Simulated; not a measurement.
Consider MnGaGe, space group P4/nmm.

The structure is tetragonal, space group P4/nmm (No. 129). Conventional cell: a = 3.946 Å, b = 3.946 Å, c = 5.911 Å, α = 90.00°, β = 90.00°, γ = 90.00°. Mn has 4 Ge at 2.58 Å and 4 Ga at 2.64 Å and 4 Mn at 2.79 Å nearest. Nearest to Ga lie 5 Ge at 2.50 to 2.79 Å and 4 Mn at 2.64 Å. Nearest to Ge lie 5 Ga at 2.50 to 2.79 Å and 4 Mn at 2.58 Å. Farther neighbours are not listed.

```xyz
12
Lattice="3.9460 0.0000 0.0000 0.0000 7.8919 0.0000 0.0000 3.9460 5.9109" Properties=species:S:1:pos:R:3 pbc="T T T"
Mn    0.0000    0.0000    0.0000
Mn    0.0000    3.9460    0.0000
Mn    1.9730    1.9730    0.0000
Mn    1.9730    5.9189    0.0000
Ga    0.0000    9.8649    4.1599
Ga    0.0000    5.9189    4.1599
Ga    1.9730    7.8919    1.7510
Ga    1.9730    3.9460    1.7510
Ge    0.0000    1.9730    1.6606
Ge    0.0000    5.9189    1.6606
Ge    1.9730    7.8919    4.2502
Ge    1.9730    3.9460    4.2502
```

Level of theory: PBEsol; plane-wave spin-polarised DFT, collinear, default PAW files, self-consistent single point. Run with cutoff 420 eV, 9×6×6 k-mesh, Fermi-Dirac occupations, smearing width 0.1 eV, initial order antiferro q=(0,1/2,1/2) +-+-, supercell matrix ([1, 0, 0], [0, 2, 0], [0, 1, 1]), start orbitals atoms, PAW set soft 2, starting moments 3.5 -3.5 3.5 -3.5 0 0 0 0 0 0 0 0 μB. Functional: PBEsol. The cell is a computed entry of a database, at its computed volume; whether it is the phase that this substance takes at low temperature was not checked, so the results belong to this structure alone.

In doubt: warnings of the run leave room for a lower electronic state, so energies may not be the lowest and differences between runs may mislead.

Give the site moment at this level of theory.

Opposed moments of equal size cancel, so the cell has no net moment. Symmetry leaves 3 kinds of site among the 12 atoms, and equivalent atoms carry values of equal size. Of the site moment by atom, the largest in size is 2.25 μB, on Mn1.

Site moment by atom:

| atom | site moment (μB) |
| --- | --- |
| Mn1 | 2.25 |
| Mn2 | -2.25 |
| Mn3 | 2.25 |
| Mn4 | -2.25 |
| Ga5 | 0.01 |
| Ga6 | -0.01 |
| Ga7 | -0.01 |
| Ga8 | 0.01 |
| Ge9 | -0.02 |
| Ge10 | 0.02 |
| Ge11 | 0.02 |
| Ge12 | -0.02 |

Cost of the run (SCF, PBEsol, spin-polarised, MnGaGe, 12 atoms, k-mesh 9×6×6, cutoff 420 eV): 48 s of wall time on 8 threads of Arm Neoverse V1, shared host.

[Logs and program files are shortened in this print: banners, set-up blocks, solver, clock and traceback lines can be left out without a mark of their own.]

[Logs are printed without paths, hosts, clocks, repeated set-up lines and the standing remarks that a program may print on its own settings, such as how far it seeks lower states.]

[Hosts, paths, dates, database ids (printed as entryN), source tags and the programs' standing remarks are cut or masked in the printed files.]

[Where a cell is said to come from a database of computed structures, the database is the Materials Project.]
